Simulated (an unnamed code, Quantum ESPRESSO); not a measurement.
# BaO (P6_3/mmc): third-order response, part 4 of 4

Which lines does BaO (P6_3/mmc) show in Raman and infrared spectra?

Quantum ESPRESSO 8.0 development, patched; DFT LDA, scalar-relativistic, plane waves, PseudoDojo norm-conserving pseudopotentials.

So far, highest mode moved by the LO-TO term (cm⁻¹): step 9 (the LO-TO splitting (1 0 0)) 410; step 10 (q direction 0×0×1) 428; step 11 (q direction 1×1×1) 415.

### 12. A second program (continued)

Level of this step: DFT LDA, scalar-relativistic, plane waves, norm-conserving pseudopotentials of its library (PseudoDojo's, some remade) (unnamed code).

Transverse modes. Lines of the infrared spectrum (strongest = 100):

```csv
position (cm⁻¹),label,"IR intensity ((D/Å)²/amu), degenerate modes summed, relative"
84,E2g,0.0
140,A2u,72
165,E2u,0.0
173,B1g,0.0
215,E1u,100
434,B2u,0.0
```

Activity x (w_L - w)^4 (n + 1)/w, 532 nm, 300 K. Raman lines, with heights relative to the strongest:

```
position (cm⁻¹)  label  Stokes intensity, strongest 100
             84    E2g                              100
            140    A2u                              0.0
            165    E2u                              0.0
            173    B1g                              0.0
            215    E1u                              0.0
            434    B2u                              0.0
```

### 13. The two compared: QE PseudoDojo and the unnamed code, library NC

Numbers from this step:

* root-mean-square difference: 12.03 cm⁻¹
* largest difference: 16.98 cm⁻¹

Frequencies side by side, by row:

```csv
q (reciprocal lattice),mode,QE PseudoDojo (cm⁻¹),"unnamed code, library NC (cm⁻¹)"
0 0 0,1,0,0
0 0 0,2,0,0
0 0 0,3,0,0
0 0 0,4,88.93,83.69
0 0 0,5,88.93,83.69
0 0 0,6,156.4,140.2
0 0 0,7,175.1,165
0 0 0,8,180.3,165
0 0 0,9,180.3,173
0 0 0,10,232.2,215.2
0 0 0,11,232.2,215.2
0 0 0,12,438.7,434.2
```

The two runs side by side. Further quantities:

```csv
quantity,QE PseudoDojo,"unnamed code, library NC"
mean ε∞,4.72,4.68
"largest Born charge in size (e; the first before, the second after the charge sum rule)",2.619,2.636
summed IR intensity ((D/Å)²/amu),66.85,67.64
summed Raman activity (Å⁴/amu),8.86,7.9
```

At the zone centre the largest difference (acoustic modes at Γ apart) is 4 % of the highest mode, but 7 % of the mode at 232 cm⁻¹ on which it sits; the summed Raman activity differs by 12 %.

### 14. Summary of results

```yaml
space_group_after_relaxation: P6_3/mmc
volume_per_atom: 19.4 Å³
gap_on_the_k_mesh: 2.38 eV
highest_optical_zone_centre_mode_no_lo_to_term: 438.7 cm⁻¹
lowest_optical_zone_centre_mode: 88.9 cm⁻¹
highest_mode_moved_by_the_lo_to_term: 428.4 cm⁻¹
mean_high_frequency_dielectric_constant: 4.72
largest_born_charge_in_size_third_of_the_trace: 2.62 e
mean_static_dielectric_constant: 21.9
imaginary_optical_modes_at_the_zone_centre_no_q_mesh_in_this_session: none
largest_difference_from_dft_library_nc: 17.0 cm⁻¹
```

In words: The largest Raman activity of BaO (P6_3/mmc) lies at 89 cm⁻¹ and the strongest infrared line at 232 cm⁻¹ (transverse modes). At the LDA level the optical modes of BaO (P6_3/mmc) at the zone centre (no LO-TO term) run from 89 to 439 cm⁻¹. Along the directions run, the highest mode that the macroscopic field moves lies at 428 cm⁻¹. Lattice motion raises the mean dielectric constant from 4.720 to 21.88. The Raman intensities rest on static tensors of the transverse modes; green light lies near or above this gap, where resonance changes them. The Born charge of O is -2.619 e against a formal charge of -2, somewhat above it. Of the 9 optical modes, 2 are Raman active alone, 3 are infrared active alone and 4 are silent; inversion symmetry keeps the two sets apart. QE PseudoDojo and the unnamed code, library NC differ by 12.0 cm⁻¹ in the root mean square and by 17.0 cm⁻¹ at most, 3.9 % of the highest mode compared (acoustic modes at Γ left out); the two use different potentials, and the cell was not relaxed for the second set. These are harmonic frequencies at zero temperature: anharmonic shifts and linewidths and thermal expansion are left out. Spin-orbit coupling is left out, which can matter for the heavy elements here. The published file for Ba has no f projectors, which tends to make oxide cells too large. The total energies of the two programs lie far apart, so at least one potential file in the unnamed code's library differs from the published one read by the first program. The build is a development version in which the Raman tensors of release 7.5 are mended; dynmat.x leaves out the electro-optic term of LO lines. The structure comes from a database and need not be the phase that is stable at ambient conditions.

Run time: 3.5 min on 16 threads of Arm Neoverse V2, shared host (unnamed code, DFPT phonons and Raman tensors, LDA, BaO, 4 atoms, k-mesh 9×9×6, cutoff 1142.9 eV).

[Host names and launcher messages were left out of these logs when they were recorded.]

[Logs are printed without paths, hosts, clocks, repeated set-up lines and the standing remarks that a program may print on its own settings, such as how far it seeks lower states.]

[Hosts, paths, dates, database ids (printed as entryN), source tags and the programs' standing remarks are cut or masked in the printed files.]
